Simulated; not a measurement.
# Collinear magnetic orders of EuNiGe3

A self-consistent run ends on one state, which hangs on the start. Several orders of EuNiGe3 are therefore started and their energies compared.

Main program and level: unnamed code; LDA with U = 7.8 eV on Eu f; plane-wave spin-polarised DFT, collinear, default PAW files, self-consistent single point.

## (1) The starting structure

Symmetry: I4mm, No. 107, tetragonal system. The conventional cell has a = 4.332 Å, b = 4.332 Å, c = 9.813 Å, α = 90.00°, β = 90.00°, γ = 90.00°. Nearest to Eu lie 12 Ge at 3.17 to 3.30 Å and 5 Ni at 3.38 to 3.42 Å. Nearest to Ni lie 5 Ge at 2.33 to 2.37 Å and 5 Eu at 3.38 to 3.42 Å. Nearest to Ge lie 2 Ni at 2.37 Å and 6 Ge at 2.70 to 3.06 Å and 4 Eu at 3.24 to 3.30 Å. Ge has 1 Ni at 2.33 Å and 4 Ge at 2.70 Å and 4 Eu at 3.17 Å nearest. Farther neighbours are not listed.

## (2) Start 1: ferro ++

The first start has every moment pointing the same way.

Input file input.yaml:

```yaml
crystal:
  lattice:
    - [-2.16576158, 2.16576158, 4.90647987]
    - [2.16576158, -2.16576158, 4.90647987]
    - [2.16576158, 2.16576158, -4.90647987]
  atoms:
    - { symbol: Eu, position: [0.00163299, 0.00163299, 0.0], spin: 7.0 }
    - { symbol: Ni, position: [0.34593768, 0.34593768, 0.0], spin: 1.0 }
    - { symbol: Ge, position: [0.24737291, 0.74737291, 0.5] }
    - { symbol: Ge, position: [0.74737291, 0.24737291, 0.5] }
    - { symbol: Ge, position: [0.58318451, 0.58318451, 0.0] }
magnetization:
  spin_polarized: true
kpoints:
  mp_grid: { grid: [12, 12, 12] }
hamiltonian:
  xc: lda
  hubbard:
    sites: [{ species: Eu, l: f, u_eff: 7.8 }]
    projectors: ortho-atomic
scf:
  occupations: { method: fermi_dirac, width: 0.1 }
  lower_state_search: "off"
checkpoint:
  write: ground.run
  compress: false
  write_wavefunctions: false
  write_every: 100000
```

The run is started by

```console
$ dft run input.yaml --threads 4 --pin off --max-ram 8192MiB --backend cpu --events-out ev --progress --plain --runs-dir out
```

Numbers of over 12 decimals in the logs are rounded to 6 here.

The program printed:

```text
Engine: dft, x86_64-unknown-linux-gnu
Pseudopotentials: kind: paw
Pseudopotential: Eu, paw, valence charge 17, recommended cutoff 420 eV (normal), Eu.paw
Pseudopotential: Ni, paw, valence charge 18, recommended cutoff 420 eV (normal), Ni.paw
Pseudopotential: Ge, paw, valence charge 14, recommended cutoff 420 eV (normal), Ge.paw
Functional definition: SPW92
  exchange = slater_x
  correlation = pw_c
Crystal: 5 atoms, lattice volume = 92.056 Å³
Basis set: ecut = 420 eV, 1761 PW (Γ)
Bands: 51, of which v1, the nominal top of the filled ones, is band 39 counted from 1 (38 counted from 0)
Symmetry: 8 space group operations
Space group: I4mm (ITA 107), of the structure as read, at distance tolerance 4.5e-5 Å
Magnetic group: BNS 107.227 (UNI 887), of the structure as read, at distance tolerance 4.5e-5 Å
k-points: 163 of 1728 (time reversal used)
Non-local potential: Eu, projectors of the file, l = 0: 3, l = 1: 2, l = 2: 2, l = 3: 3
Non-local potential: Ni, projectors of the file, l = 0: 3, l = 1: 2, l = 2: 3, l = 3: 1
Non-local potential: Ge, projectors of the file, l = 0: 2, l = 1: 2, l = 2: 3, l = 3: 1
PAW form: soft (Blöchl's): semilocal exchange-correlation on the pseudo side does not see the compensation charge
PAW frozen core: Eu, regenerated for the run's functional, and the local potential with it (the file was generated under x = pbe(κ = 0.804, μ = 0.219515), c = pbe(β = 0.066725))
PAW frozen core: Ni, regenerated for the run's functional, and the local potential with it (the file was generated under x = pbe(κ = 0.804, μ = 0.219515), c = pbe(β = 0.066725))
PAW frozen core: Ge, regenerated for the run's functional, and the local potential with it (the file was generated under x = pbe(κ = 0.804, μ = 0.219515), c = pbe(β = 0.066725))
PAW one-centre angular grid: Eu, 590 points (default); XC on 64 Gauss nodes
PAW one-centre angular grid: Ni, 590 points (default); XC on 64 Gauss nodes
PAW one-centre angular grid: Ge, 590 points (default); XC on 64 Gauss nodes
Initial density: superposition of atomic densities (chi_scale 0.1, normalization cell)
Starting moments: Σ|m| = 8 μB on 2 of 5 sites
Initial wavefunctions: pseudopotential atomic-orbital guess
Functional: x = slater, c = lda
SCF iter   1: F=—  HF=-26988.239792 eV  |F-HF|=—  |Δ(HF+E_count)|=         —  Δρ=2.15e-1 (↑2.15e-1 ↓1.83e-1)  dr2=1.17e1  dr2_m=3.11e1  M=7.299 μB ∫|m|=7.440 μB  β_m=0.30  ethr=3.10e-3  ⟨swp⟩=6.6  Hψ=56694  notcnv=0  defer=1
preconditioner: auto → Kerker (q_TF=auto, 2.648 Å⁻¹)  [metal: Δε(μ)=0.001 eV  Ē_g=18.528 eV  σ=0.100 eV  W_gap=0.00  n_scr=32 (ndim 8)  ℏωp=31.7 eV  f_vac=0.000  D(μ)=1.50/eV (n_scr^D=10)]
spin=Collinear: Kerker preconditioning applied to the charge; magnetization (m = ρ↑ − ρ↓) channel mixes plain (no charge-response kernel on spin).
SCF iter   2: F=—  HF=-26988.279107 eV  |F-HF|=—  |Δ(HF+E_count)|=   3.93e-2  Δρ=1.53e-1 (↑1.53e-1 ↓1.15e-1)  dr2=2.15e0  dr2_m=1.47e1  M=7.274 μB ∫|m|=7.433 μB  β_m=0.30  ethr=3.10e-3  ⟨swp⟩=3.0  Hψ=36542  notcnv=0  defer=1414
SCF iter   3: F=—  HF=-26988.587394 eV  |F-HF|=—  |Δ(HF+E_count)|=   3.08e-1  Δρ=1.01e-1 (↑1.01e-1 ↓8.87e-2)  dr2=2.27e0  dr2_m=7.27e0  M=7.175 μB ∫|m|=7.320 μB  β_m=0.30  ethr=2.80e-3  ⟨swp⟩=2.4  Hψ=26787  notcnv=0  defer=1292
SCF iter   4: F=—  HF=-26988.504687 eV  |F-HF|=—  |Δ(HF+E_count)|=   8.27e-2  Δρ=6.24e-2 (↑5.96e-2 ↓6.24e-2)  dr2=1.97e-1  dr2_m=3.06e0  M=7.119 μB ∫|m|=7.272 μB  β_m=0.30  ethr=2.80e-3  ⟨swp⟩=3.2  Hψ=26366  notcnv=0  defer=1294
SCF iter   5: F=—  HF=-26988.656198 eV  |F-HF|=—  |Δ(HF+E_count)|=   1.52e-1  Δρ=5.19e-2 (↑5.19e-2 ↓4.68e-2)  dr2=2.80e-1  dr2_m=2.00e0  M=7.113 μB ∫|m|=7.253 μB  β_m=0.30  ethr=2.56e-4  ⟨swp⟩=2.5  Hψ=34660  notcnv=0  defer=1242
SCF iter   6: F=—  HF=-26988.656134 eV  |F-HF|=—  |Δ(HF+E_count)|=   6.47e-5  Δρ=3.21e-2 (↑3.20e-2 ↓3.21e-2)  dr2=1.28e-1  dr2_m=8.32e-1  M=7.072 μB ∫|m|=7.217 μB  β_m=0.30  ethr=2.56e-4  ⟨swp⟩=3.0  Hψ=30851  notcnv=0  defer=1242
SCF iter   7: F=—  HF=-26988.690573 eV  |F-HF|=—  |Δ(HF+E_count)|=   3.44e-2  Δρ=2.55e-2 (↑2.28e-2 ↓2.55e-2)  dr2=7.41e-2  dr2_m=4.72e-1  M=7.047 μB ∫|m|=7.189 μB  β_m=0.30  ethr=1.66e-4  ⟨swp⟩=2.3  Hψ=28961  notcnv=0  defer=1149
SCF iter   8: F=—  HF=-26988.702132 eV  |F-HF|=—  |Δ(HF+E_count)|=   1.16e-2  Δρ=1.72e-2 (↑1.63e-2 ↓1.72e-2)  dr2=3.16e-3  dr2_m=2.36e-1  M=7.031 μB ∫|m|=7.173 μB  β_m=0.30  ethr=9.63e-5  ⟨swp⟩=2.1  Hψ=18831  notcnv=0  defer=1149
Mixer restart at iter 8: flushing history
spin-set hold released at iteration 8 (site moments contracting): the magnetisation degrees of freedom join the quasi-Newton model from the next iteration; the mixer history was flushed
SCF iter   9: F=—  HF=-26988.711819 eV  |F-HF|=—  |Δ(HF+E_count)|=   9.69e-3  Δρ=1.22e-2 (↑1.21e-2 ↓1.22e-2)  dr2=5.91e-4  dr2_m=1.25e-1  M=7.021 μB ∫|m|=7.161 μB  β_m=0.65  ethr=4.10e-6  ⟨swp⟩=2.0  Hψ=22504  notcnv=0  defer=1149
SCF iter  10: F=—  HF=-26988.727129 eV  |F-HF|=—  |Δ(HF+E_count)|=   1.53e-2  Δρ=5.14e-3 (↑3.10e-3 ↓5.14e-3)  dr2=4.54e-2  dr2_m=1.26e-3  M=6.985 μB ∫|m|=7.139 μB  β_m=0.50  ethr=7.67e-7  ⟨swp⟩=2.5  Hψ=32766  notcnv=0  defer=1149
SCF iter  11: F=—  HF=-26988.723067 eV  |F-HF|=—  |Δ(HF+E_count)|=   4.06e-3  Δρ=1.87e-3 (↑1.87e-3 ↓6.16e-4)  dr2=1.23e-3  dr2_m=1.20e-3  M=6.987 μB ∫|m|=7.142 μB  β_m=0.75  ethr=7.67e-7  ⟨swp⟩=3.0  Hψ=32184  notcnv=0  defer=1149
SCF iter  12: F=—  HF=-26988.723184 eV  |F-HF|=—  |Δ(HF+E_count)|=   1.17e-4  Δρ=6.36e-4 (↑6.36e-4 ↓5.81e-4)  dr2=1.40e-4  dr2_m=2.70e-4  M=6.985 μB ∫|m|=7.147 μB  β_m=0.83  ethr=7.67e-7  ⟨swp⟩=2.0  Hψ=26094  notcnv=0  defer=1139
SCF iter  13: F=—  HF=-26988.723250 eV  |F-HF|=—  |Δ(HF+E_count)|=   6.57e-5  Δρ=6.41e-4 (↑6.41e-4 ↓2.22e-4)  dr2=4.20e-4  dr2_m=6.29e-5  M=6.981 μB ∫|m|=7.150 μB  β_m=0.67  ethr=1.82e-7  ⟨swp⟩=2.1  Hψ=28018  notcnv=0  defer=1139
SCF iter  14: F=—  HF=-26988.723156 eV  |F-HF|=—  |Δ(HF+E_count)|=   9.41e-5  Δρ=2.02e-4 (↑2.02e-4 ↓1.06e-4)  dr2=5.98e-5  dr2_m=3.39e-6  M=6.981 μB ∫|m|=7.151 μB  β_m=0.61  ethr=1.82e-7  ⟨swp⟩=2.0  Hψ=27320  notcnv=0  defer=1137
SCF iter  15: F=—  HF=-26988.723127 eV  |F-HF|=—  |Δ(HF+E_count)|=   2.83e-5  Δρ=1.97e-5 (↑1.97e-5 ↓1.81e-5)  dr2=6.96e-7  dr2_m=8.84e-8  M=6.981 μB ∫|m|=7.151 μB  β_m=0.74  ethr=7.76e-8  ⟨swp⟩=2.0  Hψ=19423  notcnv=0  defer=1137
SCF iter  16: F=—  HF=-26988.723128 eV  |F-HF|=—  |Δ(HF+E_count)|=   2.74e-7  Δρ=2.66e-5 (↑2.28e-5 ↓2.66e-5)  dr2=1.69e-6  dr2_m=7.52e-9  M=6.981 μB ∫|m|=7.151 μB  β_m=0.74  ethr=9.04e-10  ⟨swp⟩=2.6  Hψ=28983  notcnv=0  defer=1131
SCF iter  17: F=-26988.723128 eV  HF=-26988.723128 eV  |F-HF|=4.39e-9  |Δ(HF+E_count)|=   1.90e-7  Δρ=1.12e-6 (↑9.47e-7 ↓1.12e-6)  dr2=7.22e-9  dr2_m=1.39e-10  M=6.981 μB ∫|m|=7.151 μB  ethr=1.30e-10  ⟨swp⟩=10.9  Hψ=68586  notcnv=0
SCF 1 converged in 17 iterations: F = -26988.723128 eV  dr2 = 7.22e-9
  greatest PAW one-centre occupation: 1.002 electrons in one spin orbital (limit 2), on the Ni atom at site 1 (counted from 0), in its partial waves of l = 1
SCF converged after 17 iterations
Magnetization: 6.9810 μB (41.9905 up, 35.0095 down)
Absolute magnetization: 7.1507 μB (∫|ρ↑−ρ↓|, with the PAW one-centre terms)
Spin contamination: 0.1047 ħ² per cell (⟨S²⟩ above its minimum at these occupations)
Per-site moments (μB) at R_I (Å): [(6.902372, 1.305839), (-0.027535, 0.960339), (-0.010565, 0.978419), (-0.010565, 0.978419), (-0.00884828, 0.960339)]
Free energy (F): -26988.723128 eV
Harris-Foulkes:  -26988.723128 eV  (|F-HF|=4.39e-9)
Internal energy: -26988.666211 eV  (E = F + TS)
E sigma→0 (E₀):  -26988.694669 eV
Entropy (-TS):   -0.056917 eV (-11.383 meV/atom)
Fermi energy:    12.865631 eV
--- Per-component energies (eV) ---
  E_band       = -628.498001
  E_kinetic    = 974.906091
  E_local      = -12619.850433  (includes V_loc(G=0)·N_el)
  E_nonlocal   = 2387.628853
  E_hartree    = 5435.667293
  E_xc         = -488.647656
  E_vxc        = -510.934515  (∫ρ·V_xc dr)
  E_hubbard    = 0.267669  (on-site DFT+U / exact-exchange correction)
  E_vhub       = -26.581073  (the Hubbard potential's part of the band-sum identity)
  E_paw        = -13577.661636  (= ΣΔE_a)
  E_vpaw       = -1704.999776  (= ΣTr[D̂ρ^β])
  E_aug_tail   = 0.001311  (compensation charges beyond the density's cutoff)
  E_ewald      = -9108.271691
  E_core_change = 7.293988  (= ΣΔE_core)
  E_smearing   = -0.056917  (= −TS)
  E_closure    = 0.000000  (closes the sum)
  Σ components = -26988.723128   (vs F -26988.723128, Δ=0.00e0)
Occupation matrices written to <dir>
```

Run time: 62 s. Hardware: 4 threads of Intel Xeon at 2.60GHz (Ice Lake), shared host; peak memory 1.5 GiB; 3.9 min of CPU time.

Site moment by atom:

```csv
atom,site moment (μB)
Eu1,6.90
Ni2,-0.03
Ge3,-0.01
Ge4,-0.01
Ge5,-0.01
```

The run ends ferromagnetic, with moments up to 6.90 μB; some typed moments fell under 0.15 μB.

## (3) Order 2, typed as ferri +−

Opposed moments come next; the k mesh has the same density, so that energies compare.

input.yaml: that of step 2 with these lines changed.

```diff
@@ -7,3 +7,3 @@
     - { symbol: Eu, position: [0.00163299, 0.00163299, 0.0], spin: 7.0 }
-    - { symbol: Ni, position: [0.34593768, 0.34593768, 0.0], spin: 1.0 }
+    - { symbol: Ni, position: [0.34593768, 0.34593768, 0.0], spin: -1.0 }
     - { symbol: Ge, position: [0.24737291, 0.74737291, 0.5] }
@@ -28 +28,6 @@
   write_every: 100000
+output:
+  write_density: true
+  write_potential: true
+  elf: true
+  volumetric_format: npy
```

The program printed:

```text
[...]
Crystal: 5 atoms, lattice volume = 92.056 Å³
Basis set: ecut = 420 eV, 1761 PW (Γ)
Bands: 51, of which v1, the nominal top of the filled ones, is band 39 counted from 1 (38 counted from 0)
Symmetry: 8 space group operations
[...]
k-points: 163 of 1728 (time reversal used)
[...]
Starting moments: Σ|m| = 8 μB on 2 of 5 sites
[...]
SCF iter   1: F=—  HF=-26988.294272 eV  |F-HF|=—  |Δ(HF+E_count)|=         —  Δρ=2.30e-1 (↑2.30e-1 ↓1.62e-1)  dr2=1.15e1  dr2_m=3.09e1  M=7.119 μB ∫|m|=7.514 μB  β_m=0.30  ethr=3.10e-3  ⟨swp⟩=6.5  Hψ=56795  notcnv=0  defer=16
[...]
SCF iter  18: F=-26988.723128 eV  HF=-26988.723128 eV  |F-HF|=3.85e-9  |Δ(HF+E_count)|=   2.52e-9  Δρ=1.04e-6 (↑1.04e-6 ↓9.73e-7)  dr2=4.06e-9  dr2_m=5.18e-11  M=6.981 μB ∫|m|=7.151 μB  ethr=2.34e-11  ⟨swp⟩=1.7  Hψ=40644  notcnv=0
SCF 1 converged in 18 iterations: F = -26988.723128 eV  dr2 = 4.06e-9
[...]
SCF converged after 18 iterations
an eigenvalue changed by more than its tolerance at an iteration that met the thresholds in force, so the SCF went on 1 time: the last check found none over its tolerance
Magnetization: 6.9810 μB (41.9905 up, 35.0095 down)
Absolute magnetization: 7.1507 μB (∫|ρ↑−ρ↓|, with the PAW one-centre terms)
[...]
Per-site moments (μB) at R_I (Å): [(6.902372, 1.305839), (-0.027539, 0.960339), (-0.010565, 0.978419), (-0.010565, 0.978419), (-0.00884795, 0.960339)]
Free energy (F): -26988.723128 eV
[...]
Internal energy: -26988.666211 eV  (E = F + TS)
E sigma→0 (E₀):  -26988.694669 eV
Entropy (-TS):   -0.056917 eV (-11.383 meV/atom)
Fermi energy:    12.865644 eV
[...]
--- Band table (eV; the first three rows and the last of 326) ---
  k-point 0 ↑: bands = [... 35 lower, 10.4462, 10.7195, 10.8187, 10.9166, 11.3813, 11.3813, 13.1084, 13.4027, ... 8 higher]
  k-point 1 ↑: bands = [... 35 lower, 10.4452, 10.7541, 10.8385, 10.8760, 11.4582, 11.5006, 12.5515, 12.6251, ... 8 higher]
  k-point 2 ↑: bands = [... 35 lower, 10.4616, 10.6148, 10.8394, 11.0450, 11.5029, 11.5777, 11.6315, 12.5922, ... 8 higher]
  k-point 162 ↓: bands = [... 35 lower, 14.6802, 14.6802, 15.1265, 15.6024, 16.0525, 16.0525, 16.1796, 17.1333, ... 8 higher]
Occupation matrices written to <dir>
```

It took 74 s on 4 threads; peak memory 1.5 GiB; 4.6 min of CPU time.

Site moment by atom:

```
atom  site moment (μB)
 Eu1              6.90
 Ni2             -0.03
 Ge3             -0.01
 Ge4             -0.01
 Ge5             -0.01
```

The run ends ferromagnetic, with moments up to 6.90 μB; some typed moments fell under 0.15 μB.

Spin density in the ac plane of the conventional cell at fractional y = 0.000, with atoms of Eu and Ni and Ge within 0.2 Å of it.

Values in e/Å³, 24 rows by 14 columns, each cell a mean:
```
 9  4  1  0  0  0  0  0  0  0  0  0  2  7
 1  1  0  0  0  0  0  0  0  0  0  0  0  1
 0  0  0  0  0  0  0  0  0  0  0  0  0  0
 0  0  0  0  0  0  0  0  0  0  0  0  0  0
 0  0  0  0  0  0  0  0  0  0  0  0  0  0
 0  0  0  0  0  0  0  0  0  0  0  0  0  0
 0  0  0  0  0  0  0  0  0  0  0  0  0  0
 0  0  0  0  0  0  0  0  0  0  0  0  0  0
 0  0  0  0  0  0  0  0  0  0  0  0  0  0
 0  0  0  0  0  0  0  0  0  0  0  0  0  0
 0  0  0  0  0  0  0  0  0  0  0  0  0  0
 0  0  0  0  0  0  0  0  0  0  0  0  0  0
 0  0  0  0  0  0  0  0  0  0  0  0  0  0
 0  0  0  0  0  0  0  0  0  0  0  0  0  0
 0  0  0  0  0  0  0  0  0  0  0  0  0  0
 0  0  0  0  0  0  0  0  0  0  0  0  0  0
 0  0  0  0  0  0  0  0  0  0  0  0  0  0
 0  0  0  0  0  0  0  0  0  0  0  0  0  0
 0  0  0  0  0  0  0  0  0  0  0  0  0  0
 0  0  0  0  0  0  0  0  0  0  0  0  0  0
 0  0  0  0  0  0  0  0  0  0  0  0  0  0
 0  0  0  0  0  0  0  0  0  0  0  0  0  0
 4  2  0  0  0  0  0  0  0  0  0  0  1  3
14  6  1  0  0  0  0  0  0  0  0  0  3 10
```
Columns run along a (4.3 Å), rows up along c (9.8 Å), edges of the conventional cell, whose origin can differ from the input's. Atoms in or near the plane, at fractional coordinates: Eu at (0.00, 0.00), Ni at (0.00, 0.35), Ge at (0.50, 0.25), Ge at (0.50, 0.75), Ge at (0.00, 0.58).

Valence density in the ac plane of the conventional cell at fractional y = 0.000, with atoms of Eu and Ni and Ge within 0.2 Å of it. It is the smooth field of the valence electrons, not physical close to the nuclei.

Ten steps, logarithmic in the rise over the least value, from '_' (0 e/Å³) to '@' (47 e/Å³), each cell a mean:
```
**++--..______________::==**
==--::________________..::--
....______________________..
____________......__________
________..::====--..________
________..==%%@@**::..______
________..==##%%**::..______
....____....::--::....__....
++--....____....______..::==
@@**::..______________..==%%
%%++::..______________..--##
--::..________________....::
....____________________....
::::..__________________..::
##++::..______________..==**
@@##--................::++@@
##++::....::====--......==**
::........==%%@@**--......::
________..==##%%**::..______
__________..::--::..________
______________..____________
::::..__________________..::
++==--..______________::--++
##**==::____________..--++**
```
Columns run along a (4.3 Å), rows up along c (9.8 Å), edges of the conventional cell, whose origin can differ from the input's. Atoms in or near the plane, at fractional coordinates: Eu at (0.00, 0.00), Ni at (0.00, 0.35), Ge at (0.50, 0.25), Ge at (0.50, 0.75), Ge at (0.00, 0.58).

ELF in the ac plane of the conventional cell at fractional y = 0.000, with atoms of Eu and Ni and Ge within 0.2 Å of it. It is the smooth field of the valence electrons, not physical close to the nuclei.

Ten even steps from '_' (0.03) to '@' (0.75), each cell a mean:
```
==%%@@**..__________--%%@@**
@@@@##--__..::::..__..==%%@@
++==::..::==++**++--....--==
____..::++****++**++==..____
__..::==++==--::--++==--..__
::::--====::____..--==--::::
======++==::____..==========
==++++****++==--==++****++==
::--++**####******####++==::
____==++**************++::__
__..==++**==------++**++--__
==++****++::......--****++==
++++++++--::..__..::==++++++
--::::------::::::------::--
++==::::==++******++--::--==
%%++--::++**********==::--##
++==::==**++--::==++++----==
::::--++++::____..==++==::::
----==++++--____..==++++----
..::::==++++==--==++++--::::
::......==********++--......
%%**==....--++**++::..::++##
%%@@%%==....::::..__::**@@%%
..##@@**..__________--%%@@--
```
Columns run along a (4.3 Å), rows up along c (9.8 Å), edges of the conventional cell, whose origin can differ from the input's. Atoms in or near the plane, at fractional coordinates: Eu at (0.00, 0.00), Ni at (0.00, 0.35), Ge at (0.50, 0.25), Ge at (0.50, 0.75), Ge at (0.00, 0.58).

(Continued in part 2 of 2.)

[Logs and program files are shortened in this print: banners, set-up blocks, solver, clock and traceback lines can be left out without a mark of their own.]

[Logs are printed without paths, hosts, clocks, repeated set-up lines and the standing remarks that a program may print on its own settings, such as how far it seeks lower states.]

[Hosts, paths, dates, database ids (printed as entryN), source tags and the programs' standing remarks are cut or masked in the printed files.]

[Where a cell is said to come from a database of computed structures, the database is the Materials Project.]
